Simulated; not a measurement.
# Cost against accuracy in the optics of Li3SCl (model structure), part 2 of 2

How far do the settings move the optical read-outs of Li3SCl (model structure)? The structure is a model built here, which may or may not match a known phase. It was built so: All Br replaced by Cl and O replaced by S in the Pm-3m structure of Li3BrO.

DFT, PBE, plane-wave PAW, default files, scalar-relativistic, independent-particle optical response without local fields.

So far. Step 4 (Denser mesh, 8×8×8): ε∞ stays at 3.48, the least direct gap stays at 4.16 eV, the onset stays at 4.16 eV and the main peak stays at 7.93 eV, at about the same cost. Step 6 (Bands of the ground state alone): ε∞ goes from 3.48 to 3.21, the least direct gap stays at 4.16 eV, the onset stays at 4.16 eV and the main peak stays at 7.93 eV, in 49 % of the base run's time. This run lacks the estimate for the higher bands; the summed bands alone gave 3.48 in the other.

### 7. Cutoff, 250 eV (continued)

The runs together. Im ε against photon energy; read off at these points:

```tsv
photon energy (eV)	base run	cutoff, 250 eV
3.50	0	0
4.00	0.00221	0.00240
4.50	1.13	1.14
5.00	2.54	2.55
5.50	6.00	6.03
5.60	6.31	6.33
6.00	2.88	2.89
6.50	2.15	2.10
6.80	5.23	5.23
7.00	4.85	4.87
7.50	4.72	4.65
7.90	6.64	6.64
8.00	6.38	6.42
8.50	4.85	4.78
9.00	3.09	3.08
9.50	2.09	1.98
10.00	3.97	3.71
10.10	4.51	4.39
10.50	3.01	3.13
11.00	1.51	1.54
11.50	1.02	0.972
11.80	1.83	1.67
12.00	1.64	1.71
12.50	1.24	1.29
13.00	0.792	0.745
13.50	0.857	0.870
14.00	0.830	0.836
14.50	0.716	0.716
15.00	0.662	0.663
15.50	0.551	0.548
16.00	0.468	0.454
16.50	0.490	0.462
17.00	0.614	0.572
17.50	0.613	0.598
18.00	0.651	0.689
18.50	0.590	0.597
19.00	0.417	0.447
19.50	0.295	0.312
20.00	0.173	0.178
20.50	0.128	0.130
21.00	0.105	0.108
21.50	0.103	0.105
22.00	0.101	0.104
22.50	0.0857	0.0907
23.00	0.0818	0.0863
23.50	0.0720	0.0719
24.00	0.0883	0.0871
24.50	0.0617	0.0663
25.00	0.0491	0.0521
25.50	0.0473	0.0473
26.00	0.0407	0.0437
26.50	0.0330	0.0370
27.00	0.0274	0.0299
27.50	0.0285	0.0290
28.00	0.0364	0.0370
28.50	0.0193	0.0199
29.00	0.0150	0.0168
29.50	0.0160	-
30.00	0.0118	-
```

ε∞ stays at 3.48, the least direct gap stays at 4.16 eV, the onset stays at 4.16 eV and the main peak stays at 7.93 eV, in 74 % of the base run's time.

### 8. Sum at the mesh points, shifted, 6×6×6

Without k·p interpolation the sum runs over the mesh points alone, as most programs do it; it is cheaper and noisier.

File input.yaml:

```yaml
crystal:
  lattice:
    - [4.5914851977, 0.0, 0.0]
    - [0.0, 4.5914851977, 0.0]
    - [0.0, 0.0, 4.5914851977]
  atoms:
    - { symbol: Cl, position: [0.5, 0.5, 0.5] }
    - { symbol: S, position: [0.0, 0.0, 0.0] }
    - { symbol: Li, position: [0.0, 0.0, 0.5] }
    - { symbol: Li, position: [0.0, 0.5, 0.0] }
    - { symbol: Li, position: [0.5, 0.0, 0.0] }
kpoints:
  mp_grid: { grid: [5, 5, 5] }
scf:
  occupations: { method: fixed }
hamiltonian:
  xc: pbe
  pseudopotentials: { kind: paw }
output:
  optics:
    e_range: [0, 40]
    de: 0.05
    sigma: 0.1
    nscf_kmesh: { grid: [6, 6, 6], shift: [0.5, 0.5, 0.5] }
    kdotp_interpolation: "off"
    bands: auto
```

Launch:

```
$ dft run input.yaml --threads 2 --pin off --max-ram 5120MiB --backend cpu --events-out ev --progress --plain --runs-dir out
```

Numbers of over 12 decimals in the logs are rounded to 6 here.

The log of the run:

```text
[...]
Crystal: 5 atoms, lattice volume = 96.796 Å³
Basis set: ecut = 420 eV, 1863 PW (Γ)
Bands: 16, of which v1, the nominal top of the filled ones, is band 11 counted from 1 (10 counted from 0)
[...]
k-points: 10 of 125
[...]
SCF 1 converged in 8 iterations: F = -2602.492620 eV  dr2 = 2.38e-12
[...]
SCF converged after 8 iterations
Free energy (F): -2602.492620 eV
[...]
Fermi energy:    0.778439 eV
[...]
(head of the table of spectra)
# eps_inf(xx yy zz) = 3.485101 3.485101 3.485101
# eps_inf_bands = all
# eps_inf_summed_bands(xx yy zz) = 3.475366 3.475366 3.475366
# eps_inf_completed(xx yy zz) = 3.485101 3.485101 3.485101
# k_sum = mesh_points (output.optics.kdotp_interpolation: off)
# eps_inf_relative_error = 0.0025
# f_sum_n_eff(xx yy zz) = 15.791546 15.791546 15.791546 of n_electrons = 22.000000
# f_sum_n_eff_momentum_only(xx yy zz) = 18.621540 18.621540 18.621540
# n_bands = 55
# n_bands_set_by = photon_energy
# valid_up_to_ev = 30.160023
# evaluated_top_ev = 76.000000
# all_electron_strengths = true
# band_completion = completed
# lanczos_steps = 7
# wanted_up_to_ev = 23.020792
```

Run time: 4.4 s. Hardware: 2 threads of Arm Neoverse V1, shared host; peak memory 0.31 GiB; 8.2 s of CPU time.

Numbers from this step:

| Quantity | Value |
| --- | --- |
| electronic dielectric constant ε∞, mean over x, y and z (by symmetry where fewer were run) | 3.485 |
| centre of weight of the strongest loss peak in the window | 19.63 eV |
| least direct gap on the mesh | 4.521 eV |
| bands summed | 55 |
| spectra valid up to | 30.16 eV |
| electrons in the f-sum | 15.79 |

The sum runs over mesh points 0.23 Å⁻¹ apart with no interpolation, so peaks are partly noise of the mesh and static values carry its error.

The runs together. The Im ε by photon energy; read off at these points:

```tsv
photon energy (eV)	base run	sum at the mesh points, shifted, 6×6×6
3.0	0	0
4.0	0.00221	0
5.0	2.54	0.570
5.4	5.37	10.9
5.6	6.31	8.74
6.0	2.88	1.70
6.8	5.23	5.01
7.0	4.85	6.18
8.0	6.38	5.40
9.0	3.09	4.62
10.0	3.97	3.38
11.0	1.51	1.25
11.8	1.83	2.08
12.0	1.64	1.46
13.0	0.792	0.808
14.0	0.830	0.774
15.0	0.662	0.783
16.0	0.468	0.380
17.0	0.614	0.554
18.0	0.651	0.903
19.0	0.417	0.518
20.0	0.173	0.181
21.0	0.105	0.152
22.0	0.101	0.111
23.0	0.0818	0.0997
24.0	0.0883	0.0662
25.0	0.0491	0.0297
26.0	0.0407	0.0324
27.0	0.0274	0.0269
28.0	0.0364	0.0334
29.0	0.0150	-
30.0	0.0118	-
```

ε∞ hardly moves (3.485 to 3.485), the least direct gap goes from 4.16 to 4.52 eV and the centre of weight of the strongest loss peak goes from 19.5 to 19.6 eV, in 20 % of the base run's time.

### 9. Cost and result

Missteps, static runs and runs along another axis are left out of this table.

Times are for 2 threads of Arm Neoverse V1, shared host. The series side by side:

```tsv
no.	run	electronic dielectric constant ε∞, mean over x, y and z (by symmetry where fewer were run)	least direct gap on the mesh (eV)	time	memory (GiB)
1	spectrum	3.485	4.162	22 s	0.7
2	denser mesh, 8×8×8	3.485	4.162	27 s	0.8
3	bands of the ground state alone	3.209	4.162	11 s	0.49
4	cutoff, 250 eV	3.484	4.160	16 s	0.67
5	sum at the mesh points, shifted, 6×6×6 (k not converged)	3.485	4.521	4.4 s	0.31
```

### 10. Summary of results

- electronic dielectric constant ε∞, mean over x, y and z (by symmetry where fewer were run) (independent particles): 3.48
- absorption onset, first axis (α over 10⁴ cm⁻¹, or the direct gap if that lies higher): 4.16 eV
- main peak of Im epsilon, first axis: 7.93 eV
- centre of weight of the strongest loss peak in the window, first axis: 19.5 eV

**Reading.** ε∞, missteps apart, moves most in “bands of the ground state alone” (-8 %). It changes by under 1 % in “cutoff, 250 eV”, “sum at the mesh points, shifted, 6×6×6” and “denser mesh, 8×8×8”. Absorption passes 10⁴ cm⁻¹ from the direct gap on, 4.16 eV, in the ultraviolet, so the visible is passed. Across the runs of step 9 the electronic dielectric constant ε∞, mean over x, y and z (by symmetry where fewer were run) runs from 3.21 (bands of the ground state alone) to 3.49 (sum at the mesh points, shifted, 6×6×6 (k not converged)), while the wall time spans a factor of 6.1. Excitons and phonon-assisted transitions are missing, and so are local fields; PBE gaps are as a rule too small, which pulls the onset down and ε∞ up. In the base run ε includes the program's bounded estimate of what the bands above those summed add. The cell grew by 32 % in the relaxation, which can come from the guessed start or, where layers or molecules are weakly bound, from the missing dispersion term; a larger cell lowers ε.

[Logs are printed without paths, hosts, clocks, repeated set-up lines and the standing remarks that a program may print on its own settings, such as how far it seeks lower states.]

[Hosts, paths, dates, database ids (printed as entryN), source tags and the programs' standing remarks are cut or masked in the printed files.]
